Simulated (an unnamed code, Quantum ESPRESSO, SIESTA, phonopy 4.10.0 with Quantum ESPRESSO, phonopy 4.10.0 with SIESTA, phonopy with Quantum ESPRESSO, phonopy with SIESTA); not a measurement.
# PbSe (Pm-3m): converging finite-displacement phonons

Aim: how the phonons of PbSe (Pm-3m) from displaced cells move with one setting, and at what cost.

Calculated with Quantum ESPRESSO 7.5; DFT LDA, scalar-relativistic, plane waves, JTH PAW pseudopotentials (first level).

### 1. The starting structure

The structure is cubic, space group Pm-3m (No. 221). The conventional cell has a = 3.784 Å, b = 3.784 Å, c = 3.784 Å, α = 90.00°, β = 90.00°, γ = 90.00°. Nearest to Pb lie 8 Se at 3.28 Å. Se has 8 Pb at 3.28 Å nearest. Farther neighbours and most contacts between anions are not listed.

### 2. A probe with smearing

A cheap run with smearing and empty bands tells whether the crystal has a gap, which sets the smearing width and the k meshes later on.

This step: DFT LDA, scalar-relativistic, plane waves, PAW; PAW set soft_1 (unnamed code).

input.yaml

```yaml
crystal:
  lattice:
    - [3.784322, 0.0, 0.0]
    - [0.0, 3.784322, 0.0]
    - [0.0, 0.0, 3.784322]
  atoms:
    - { symbol: Pb, position: [0.0, 0.0, 0.0] }
    - { symbol: Se, position: [0.5, 0.5, 0.5] }
kpoints:
  mp_grid: { grid: [6, 6, 6] }
hamiltonian:
  xc: lda
  pseudopotentials: { kind: paw, paw: { folder: soft_1 }, xc_functional: pbe }
scf:
  occupations: { method: gaussian, width: 0.1 }
output:
  forces: true
  stress: true
  eigenvalues: true
```

Started as:

```sh
> dft run input.yaml --threads 4 --pin off --max-ram 9216MiB --backend cpu --events-out ev --progress --plain --runs-dir out
```

Numbers of over 12 decimals in the logs are rounded to 6 here.

The log of the run:

```text
Engine: dft, aarch64-unknown-linux-gnu
Pseudopotentials: kind: paw
Pseudopotential: Pb, paw, valence charge 14, recommended cutoff 420 eV (normal), soft_1/Pb.paw
Pseudopotential: Se, paw, valence charge 16, recommended cutoff 420 eV (normal), soft_1/Se.paw
Functional definition: SPW92
  exchange = slater_x
  correlation = pw_c
Crystal: 2 atoms, lattice volume = 54.196 Å³
Basis set: ecut = 420 eV, 1021 PW (Γ)
Bands: 19, of which v1, the nominal top of the filled ones, is band 15 counted from 1 (14 counted from 0)
Symmetry: 48 space group operations
Space group: Pm-3m (ITA 221), of the structure as read, at distance tolerance 3.8e-5 Å
k-points: 20 of 216
Non-local potential: Pb, projectors of the file, l = 0: 2, l = 1: 2, l = 2: 2, l = 3: 1
Non-local potential: Se, projectors of the file, l = 0: 2, l = 1: 2, l = 2: 3, l = 3: 1
[...]
E_ewald      = -3123.448419
  E_core_change = 2.139736  (= ΣΔE_core)
  E_smearing   = -0.007300  (= −TS)
  E_closure    = -0.000000  (closes the sum)
  Σ components = -16987.958331   (vs F -16987.958331, Δ=0.00e0)
--- Forces (eV/Å), atoms counted from 1 ---
  atom   1  Pb     0.00000000    -0.00000000     0.00000000
  atom   2  Se     0.00000000    -0.00000000    -0.00000000
  max |Σ_I F_I| component: 2.31e-29 eV/Å
--- Stress (GPa, compression-positive) ---
       -4.779300       0.000000       0.000000
        0.000000      -4.779300      -0.000000
        0.000000       0.000000      -4.779300
  P = ⅓ Tr σ = -4.7793 GPa (-47.793 kbar)
--- Band table (eV; the first three rows and the last of 20) ---
  k-point 0: bands = [... 11 lower, 1.9148, 7.6185, 7.6185, 7.6185, 14.2399, 14.2399, 15.0606, 15.0606]
  k-point 1: bands = [... 11 lower, 1.5277, 7.5096, 7.8540, 7.8540, 13.1261, 14.4383, 14.4383, 14.4541]
  k-point 2: bands = [... 11 lower, 0.6230, 7.8179, 8.4446, 8.4446, 10.8329, 13.1534, 13.1534, 15.0606]
  k-point 19: bands = [... 11 lower, 2.5687, 6.7982, 6.7982, 6.7982, 8.4493, 8.4493, 8.4493, 22.7781]
[key lines of the parts left out:]
SCF converged after 8 iterations
Free energy (F): -16987.958331 eV
Fermi energy:    9.116079 eV
```

Run time: 1.2 s. Hardware: 4 threads of Arm Neoverse V2, shared host; peak memory 0.47 GiB.

Worked out from the results:

| Quantity | Value |
| --- | --- |
| pressure | -4.779 GPa |
| volume per atom | 27.10 Å³ |
| gap on the k-mesh | 0 eV |

No gap opens on this mesh, so smearing is kept; the start stands at -4.8 GPa.

### 3. The level's own cell, Quantum ESPRESSO LDA

A level has its own equilibrium cell, which is sought here; levels that aren't relaxed below take the first one's cell. Plane waves with JTH PAW potentials: the basis doesn't move with the atoms and converges with the cutoff.

This step: DFT LDA, scalar-relativistic, plane waves, JTH PAW pseudopotentials (Quantum ESPRESSO 7.5).

relax.py

```python
import os
import numpy as np
from ase.io import read, write
from ase.calculators.espresso import Espresso, EspressoProfile
from ase.constraints import FixSymmetry
from ase.optimize import BFGS
from ase.filters import FrechetCellFilter

def calculator(label):
    return Espresso(profile=EspressoProfile(command='mpirun -n 4 pw.x -nk 4', pseudo_dir=os.path.abspath('pseudo')), directory=label,
                    pseudopotentials={'Pb': 'Pb.upf', 'Se': 'Se.upf'}, kpts=(12, 12, 12),
                    input_data=dict(ecutwfc=54.0, ecutrho=270.0, occupations='smearing', smearing='fd', degauss=0.00735, conv_thr=1e-10,
                                    mixing_beta=0.7, electron_maxstep=200, tprnfor=True, tstress=True))

atoms = read('POSCAR')
atoms.set_constraint(FixSymmetry(atoms, symprec=1e-3))
atoms.calc = calculator('relax')
opt = BFGS(FrechetCellFilter(atoms), trajectory='relax.traj')
if not opt.run(fmax=0.002, steps=80):
    raise RuntimeError('relaxation not converged')
print('cell', atoms.cell.cellpar().round(4), 'volume per atom', round(atoms.get_volume() / len(atoms), 4))
```

POSCAR

```
Pb Se
 1.0000000000000000
     3.7843220000000000    0.0000000000000000    0.0000000000000000
     0.0000000000000000    3.7843220000000000    0.0000000000000000
     0.0000000000000000    0.0000000000000000    3.7843220000000000
 Pb  Se 
   1   1
Direct
  0.0000000000000000  0.0000000000000000  0.0000000000000000
  0.5000000000000000  0.5000000000000000  0.5000000000000000
```

Started as:

```sh
> python relax.py
```

The log of the run:

```text
[clock times left out]
Step          Energy          fmax
BFGS:    0   -14029.899083        0.843857
BFGS:    1   -14029.925508        0.704414
BFGS:    2   -14029.975790        0.097188
BFGS:    3   -14029.977698        0.010080
BFGS:    4   -14029.977648        0.000090
cell [ 3.661  3.661  3.661 90.    90.    90.   ] volume per atom 24.534
```

The steps of the relaxation:

| step | energy less that of the first step (eV) | volume (Å³) |
| --- | --- | --- |
| 1 | 0.0000 | 54.20 |
| 2 | -0.0264 | 53.22 |
| 3 | -0.0767 | 48.58 |
| 4 | -0.0786 | 49.12 |
| 5 | -0.0786 | 49.07 |

| conventional cell, symmetrised | before | after | change |
| --- | --- | --- | --- |
| a (Å) | 3.784 | 3.661 | -3.3 % |
| b (Å) | 3.784 | 3.661 | -3.3 % |
| c (Å) | 3.784 | 3.661 | -3.3 % |
| volume (Å³/atom) | 27.10 | 24.53 | -9.5 % |

The relaxed structure:

```
CELL_PARAMETERS angstrom
3.66100 0.00000 0.00000
0.00000 3.66100 0.00000
0.00000 0.00000 3.66100
ATOMIC_POSITIONS crystal
Pb 0.00000 0.00000 0.00000
Se 0.50000 0.50000 0.50000
```

Worked out from the results:

```yaml
volume_per_atom: 24.53 Å³
```

The cutoff is raised for this step, since the stress converges more slowly than the forces and a low one would shrink the cell.

### 4. Displaced cells, Quantum ESPRESSO LDA (own cell)

At the zone centre all cells move alike, so single atoms of the unit cell are moved, by 0.02 Å along the few directions that symmetry leaves unlike. A plane-wave run of another program serves as the yardstick of the series.

forces.py

```python
import os
import numpy as np
from ase.io import read, write
from ase.calculators.espresso import Espresso, EspressoProfile
from glob import glob

def calculator(label):
    return Espresso(profile=EspressoProfile(command='mpirun -n 4 pw.x -nk 4', pseudo_dir=os.path.abspath('pseudo')), directory=label,
                    pseudopotentials={'Pb': 'Pb.upf', 'Se': 'Se.upf'}, kpts=(12, 12, 12),
                    input_data=dict(ecutwfc=40.0, ecutrho=200.0, occupations='smearing', smearing='fd', degauss=0.00735, conv_thr=1e-10,
                                    mixing_beta=0.7, electron_maxstep=200, tprnfor=True, tstress=False))

forces = []
for name in sorted(glob('POSCAR-*')):
    atoms = read(name, format='vasp')
    atoms.calc = calculator(name.replace('POSCAR', 'disp'))
    forces.append(atoms.get_forces())
    print(name, 'energy', round(atoms.get_potential_energy(), 6), 'eV  largest force', round(float(abs(forces[-1]).max()), 5), 'eV/A', flush=True)
np.save('forces.npy', np.array(forces))
```

POSCAR

```
Pb Se
 1.0000000000000000
     3.6609955999999997    0.0000000000000000    0.0000000000000000
     0.0000000000000000    3.6609955999999997    0.0000000000000000
     0.0000000000000000    0.0000000000000000    3.6609955999999997
 Pb  Se 
   1   1
Direct
  0.0000000000000000  0.0000000000000000  0.0000000000000000
  0.5000000000000000  0.5000000000000000  0.5000000000000000
```

displace.py

```python
import phonopy
from phonopy.interface.calculator import read_crystal_structure, write_supercells_with_displacements

cell, info = read_crystal_structure('POSCAR', interface_mode='vasp')
ph = phonopy.Phonopy(cell, supercell_matrix=[1, 1, 1], primitive_matrix='P')
ph.generate_displacements(distance=0.02)
write_supercells_with_displacements('vasp', ph.supercell, ph.supercells_with_displacements)
ph.save('phonopy_disp.yaml')
print(len(ph.supercells_with_displacements), 'displaced supercells of', len(ph.supercell), 'atoms')
```

Started as:

```sh
> python displace.py
> python forces.py
```

The log of the run:

```text
POSCAR-001 energy -14029.956662 eV  largest force 0.0062 eV/A
POSCAR-002 energy -14029.956661 eV  largest force 0.00611 eV/A
```

The largest force component is 0.0062 eV/Å. The forces are taken at 40 Ry, well under the cutoff of the relaxation, so they carry a larger basis error.

### 5. From forces to phonons, Quantum ESPRESSO LDA (own cell)

Forces over shifts give the constants, symmetry fills in the rest, and the drift of the forces is removed so that the acoustic modes vanish at Γ.

phonons.py

```python
import numpy as np
import phonopy

ph = phonopy.load('phonopy_disp.yaml', produce_fc=False, is_nac=False)
f = np.load('forces.npy')
ph.forces = f - f.mean(axis=1, keepdims=True)
ph.produce_force_constants()
ph.symmetrize_force_constants()
ph.run_qpoints([[0, 0, 0]])
print('THz', np.round(ph.qpoints.frequencies[0], 3))
ph.set_irreps([0, 0, 0], degeneracy_tolerance=0.05)
ph.show_irreps()
```

Started as:

```sh
> python phonons.py
```

The log of the run:

```text
THz [-1.147 -1.147 -1.147 -0.    -0.    -0.   ]

-------------------------------
  Irreducible representations
-------------------------------
q-point: [0. 0. 0.]
Point group: m-3m
Point group at q-point: m-3m

Original rotation matrices:

     1         2         3         4         5         6
 --------  --------  --------  --------  --------  --------
  1  0  0  -1  0  0   0 -1  0   0  1  0  -1  0  0   1  0  0
  0  1  0   0 -1  0   1  0  0  -1  0  0   0 -1  0   0  1  0
  0  0  1   0  0 -1   0  0  1   0  0 -1   0  0  1   0  0 -1

     7         8         9        10        11        12
 --------  --------  --------  --------  --------  --------
  0  1  0   0 -1  0   1  0  0  -1  0  0   0 -1  0   0  1  0
 -1  0  0   1  0  0   0 -1  0   0  1  0  -1  0  0   1  0  0
  0  0  1   0  0 -1   0  0 -1   0  0  1   0  0 -1   0  0  1

    13        14        15        16        17        18
 --------  --------  --------  --------  --------  --------
 -1  0  0   1  0  0   0  1  0   0 -1  0   0  0  1   0  0 -1
  0  1  0   0 -1  0   1  0  0  -1  0  0   1  0  0  -1  0  0
  0  0 -1   0  0  1   0  0 -1   0  0  1   0  1  0   0 -1  0

    19        20        21        22        23        24
 --------  --------  --------  --------  --------  --------
  0  0  1   0  0 -1   0  0  1   0  0 -1   0  0  1   0  0 -1
  0 -1  0   0  1  0  -1  0  0   1  0  0   0  1  0   0 -1  0
  1  0  0  -1  0  0   0 -1  0   0  1  0  -1  0  0   1  0  0

    25        26        27        28        29        30
 --------  --------  --------  --------  --------  --------
  0  0 -1   0  0  1   0  0 -1   0  0  1   0  0 -1   0  0  1
  1  0  0  -1  0  0   0 -1  0   0  1  0  -1  0  0   1  0  0
  0 -1  0   0  1  0  -1  0  0   1  0  0   0  1  0   0 -1  0

    31        32        33        34        35        36
 --------  --------  --------  --------  --------  --------
  0  0 -1   0  0  1   0  1  0   0 -1  0   1  0  0  -1  0  0
[...]
37        38        39        40        41        42
 --------  --------  --------  --------  --------  --------
[...]
43        44        45        46        47        48
 --------  --------  --------  --------  --------  --------
[...]
Transformation matrix:

 1.000  0.000  0.000
 0.000  1.000  0.000
 0.000  0.000  1.000

Rotation matrices after transformation matrix:

     E         i        C4        S4       C4^2       sgh
 --------  --------  --------  --------  --------  --------
[...]
C4        S4       C4^2       sgh       C2        sgd
 --------  --------  --------  --------  --------  --------
[...]
C4^2       sgh       C2        sgd       C3        S6
 --------  --------  --------  --------  --------  --------
[...]
C2        sgd       C3        S6        C4        S4
 --------  --------  --------  --------  --------  --------
[...]
C3        S6        C2        sgd       C3        S6
 --------  --------  --------  --------  --------  --------
[...]
C4        S4        C3        S6        C4        S4
 --------  --------  --------  --------  --------  --------
[...]
0  1  0   0 -1  0   0  0  1   0  0 -1   0  0  1   0  0 -1
  1  0  0  -1  0  0   1  0  0  -1  0  0   0 -1  0   0  1  0

    C3        S6        C2        sgd       C3        S6
 --------  --------  --------  --------  --------  --------
  0 -1  0   0  1  0  -1  0  0   1  0  0   0 -1  0   0  1  0
  0  0  1   0  0 -1   0  0  1   0  0 -1   0  0 -1   0  0  1
 -1  0  0   1  0  0   0  1  0   0 -1  0   1  0  0  -1  0  0

    C2        sgd       C3        S6        C4        S4
 --------  --------  --------  --------  --------  --------
 -1  0  0   1  0  0   0  1  0   0 -1  0   1  0  0  -1  0  0
  0  0 -1   0  0  1   0  0 -1   0  0  1   0  0 -1   0  0  1
  0 -1  0   0  1  0  -1  0  0   1  0  0   0  1  0   0 -1  0

Character table:

  1 (  -1.147): T1u
    ( 3,   0.0) ( 3, 180.0) ( 1,   0.0) ( 1, 180.0) ( 1, 180.0) ( 1,   0.0)
    ( 1,   0.0) ( 1, 180.0) ( 1, 180.0) ( 1,   0.0) ( 1, 180.0) ( 1,   0.0)
    ( 1, 180.0) ( 1,   0.0) ( 1, 180.0) ( 1,   0.0) ( 0,   0.0) ( 0,   0.0)
    ( 1, 180.0) ( 1,   0.0) ( 0,   0.0) ( 0,   0.0) ( 1,   0.0) ( 1, 180.0)
    ( 0,   0.0) ( 0,   0.0) ( 1, 180.0) ( 1,   0.0) ( 0,   0.0) ( 0,   0.0)
    ( 1,   0.0) ( 1, 180.0) ( 0,   0.0) ( 0,   0.0) ( 1,   0.0) ( 1, 180.0)
    ( 0,   0.0) ( 0,   0.0) ( 1, 180.0) ( 1,   0.0) ( 0,   0.0) ( 0,   0.0)
    ( 1, 180.0) ( 1,   0.0) ( 0,   0.0) ( 0,   0.0) ( 1,   0.0) ( 1, 180.0)

  4 (   0.000): T1u
    ( 3,   0.0) ( 3, 180.0) ( 1,   0.0) ( 1, 180.0) ( 1, 180.0) ( 1,   0.0)
    ( 1,   0.0) ( 1, 180.0) ( 1, 180.0) ( 1,   0.0) ( 1, 180.0) ( 1,   0.0)
    ( 1, 180.0) ( 1,   0.0) ( 1, 180.0) ( 1,   0.0) ( 0,   0.0) ( 0,   0.0)
    ( 1, 180.0) ( 1,   0.0) ( 0,   0.0) ( 0,   0.0) ( 1,   0.0) ( 1, 180.0)
    ( 0,   0.0) ( 0,   0.0) ( 1, 180.0) ( 1,   0.0) ( 0,   0.0) ( 0,   0.0)
    ( 1,   0.0) ( 1, 180.0) ( 0,   0.0) ( 0,   0.0) ( 1,   0.0) ( 1, 180.0)
    ( 0,   0.0) ( 0,   0.0) ( 1, 180.0) ( 1,   0.0) ( 0,   0.0) ( 0,   0.0)
    ( 1, 180.0) ( 1,   0.0) ( 0,   0.0) ( 0,   0.0) ( 1,   0.0) ( 1, 180.0)
```

Worked out from the results:

- highest optical zone-centre mode (no LO-TO term): -38.25 cm⁻¹
- lowest optical zone-centre mode: -38.25 cm⁻¹

No LO-TO term; unit eigenvectors of the mass-weighted matrix. The modes at Γ (shares of kinetic energy by element, %) (negative means imaginary):

| mode | frequency (cm⁻¹) | symmetry | Pb % | Se % |
| --- | --- | --- | --- | --- |
| 1 | -38.2 | T1u | 28 | 72 |
| 2 | -38.2 | T1u | 28 | 72 |
| 3 | -38.2 | T1u | 28 | 72 |
| 4 | 0.0 | T1u | 72 | 28 |
| 5 | 0.0 | T1u | 72 | 28 |
| 6 | 0.0 | T1u | 72 | 28 |

Displacements in mode 3 (-38.2 cm⁻¹), the largest set to 1:
```
Pb1  0.00  0.00 -0.38
Se2  0.00  0.00  1.00
```

The lowest optical mode at Γ is imaginary, 38i cm⁻¹.

### 6. Forces on displaced atoms, k mesh 16×16×16

Forces are sums over the zone, so the k mesh is scanned at a fixed cell. Strictly confined atomic orbitals (DZP) keep the basis small; forces then carry an error of the basis and a ripple from the real-space grid.

This step: DFT LDA, numerical atomic orbitals (DZP), PseudoDojo norm-conserving pseudopotentials converted to PSML (SIESTA 5.4.2).

forces.py

```python
import os
import numpy as np
from ase.io import read, write
from ase.units import Rydberg
from ase.calculators.siesta import Siesta
from ase.calculators.siesta.parameters import Species
from glob import glob

def calculator(label):
    return Siesta(label='siesta', directory=label, command='mpirun -n 4 siesta < PREFIX.fdf > PREFIX.out', xc='PW92', basis_set='DZP',
                  energy_shift=0.02 * Rydberg, mesh_cutoff=800 * Rydberg, spin='non-polarized', pseudo_path=os.path.abspath('pseudo'), symlink_pseudos=True,
                  species=[Species(symbol=e, basis_set='DZP', pseudopotential=e + '.psml') for e in ['Pb', 'Se']],
                  fdf_arguments={'kgrid.MonkhorstPack': ['16 0 0 0.0', '0 16 0 0.0', '0 0 16 0.0'], 'SCF.DM.Tolerance': 1e-6, 'MaxSCFIterations': 200, 'SCF.MustConverge': True,
                                 'ElectronicTemperature': '0.1 eV', 'SCF.Mixer.Weight': 0.2, 'SCF.Mixer.History': 8, 'Diag.ParallelOverK': True,
                                 'Grid.CellSampling': ['0.5 0.5 0.0', '0.5 0.0 0.5', '0.0 0.5 0.5']})

forces = []
for name in sorted(glob('POSCAR-*')):
    atoms = read(name, format='vasp')
    atoms.calc = calculator(name.replace('POSCAR', 'disp'))
    forces.append(atoms.get_forces())
    print(name, 'energy', round(atoms.get_potential_energy(), 6), 'eV  largest force', round(float(abs(forces[-1]).max()), 5), 'eV/A', flush=True)
np.save('forces.npy', np.array(forces))
```

POSCAR is that of step 4.

displace.py is that of step 4.

Started as:

```sh
> python displace.py
> python forces.py
```

The log of the run:

```text
POSCAR-001 energy -5206.030074 eV  largest force 0.01589 eV/A
POSCAR-002 energy -5206.030028 eV  largest force 0.01599 eV/A
```

The largest force component is 0.016 eV/Å. The forces don't sum to zero: up to 0.0030 eV/Å is left over, a ripple of the grid that the frequencies inherit.

### 7. From forces to phonons, k mesh 16×16×16

phonons.py is that of step 5.

Started as:

```sh
> python phonons.py
```

The log of the run:

```text
THz [-0.     0.     0.     1.801  1.801  1.801]

-------------------------------
  Irreducible representations
-------------------------------
q-point: [0. 0. 0.]
Point group: m-3m
Point group at q-point: m-3m

Original rotation matrices:

     1         2         3         4         5         6
 --------  --------  --------  --------  --------  --------
  1  0  0  -1  0  0   0 -1  0   0  1  0  -1  0  0   1  0  0
  0  1  0   0 -1  0   1  0  0  -1  0  0   0 -1  0   0  1  0
  0  0  1   0  0 -1   0  0  1   0  0 -1   0  0  1   0  0 -1

     7         8         9        10        11        12
 --------  --------  --------  --------  --------  --------
[...]
13        14        15        16        17        18
 --------  --------  --------  --------  --------  --------
[...]
37        38        39        40        41        42
[...]
43        44        45        46        47        48
[...]
Transformation matrix:

 1.000  0.000  0.000
 0.000  1.000  0.000
 0.000  0.000  1.000

[...]
C4        S4       C4^2       sgh       C2        sgd
[...]
C4^2       sgh       C2        sgd       C3        S6
[...]
C2        sgd       C3        S6        C4        S4
[...]
C3        S6        C2        sgd       C3        S6
[...]
C4        S4        C3        S6        C4        S4
[...]
C3        S6        C2        sgd       C3        S6
 --------  --------  --------  --------  --------  --------
[...]
C2        sgd       C3        S6        C4        S4
 --------  --------  --------  --------  --------  --------
[...]
0  0 -1   0  0  1   0  0 -1   0  0  1   0  0 -1   0  0  1
  0 -1  0   0  1  0  -1  0  0   1  0  0   0  1  0   0 -1  0

Character table:

  1 (   0.000): T1u
    ( 3,   0.0) ( 3, 180.0) ( 1,   0.0) ( 1, 180.0) ( 1, 180.0) ( 1,   0.0)
    ( 1,   0.0) ( 1, 180.0) ( 1, 180.0) ( 1,   0.0) ( 1, 180.0) ( 1,   0.0)
    ( 1, 180.0) ( 1,   0.0) ( 1, 180.0) ( 1,   0.0) ( 0,   0.0) ( 0,   0.0)
[...]
4 (   1.801): T1u
[...]
( 0,   0.0) ( 0,   0.0) ( 1, 180.0) ( 1,   0.0) ( 0,   0.0) ( 0,   0.0)
    ( 1, 180.0) ( 1,   0.0) ( 0,   0.0) ( 0,   0.0) ( 1,   0.0) ( 1, 180.0)
```

The highest optical mode goes from 38i cm⁻¹ in the first run to 60 cm⁻¹ in the same cell. The imaginary modes of the first level are gone.

### 8. Side by side: Quantum ESPRESSO LDA JTH PAW 40 (own cell) and SIESTA LDA DZP, k 16x16x16

Both runs label their modes, so like is set beside like.

Numbers from this step:

```
root-mean-square difference : 98.31 cm⁻¹
largest difference          : 98.31 cm⁻¹
```

Optical modes, paired by symmetry label. Frequencies side by side, by row:

| q (reciprocal lattice) | mode | Quantum ESPRESSO LDA JTH PAW 40 (own cell) (cm⁻¹) | SIESTA LDA DZP, k 16x16x16 (cm⁻¹) |
| --- | --- | --- | --- |
| 0 0 0 | 1 | -38.25 | 60.06 |
| 0 0 0 | 2 | -38.25 | 60.06 |
| 0 0 0 | 3 | -38.25 | 60.06 |

The largest difference on the solved modes is 98.3 cm⁻¹, 257 % of the first level's largest frequency in size, on a mode that goes from 38i to 60 cm⁻¹.

[end of part 1 of 2]

[Host names and launcher messages were left out of these logs when they were recorded.]

[Logs are printed without paths, hosts, clocks, repeated set-up lines and the standing remarks that a program may print on its own settings, such as how far it seeks lower states.]

[Hosts, paths, dates, database ids (printed as entryN), source tags and the programs' standing remarks are cut or masked in the printed files.]
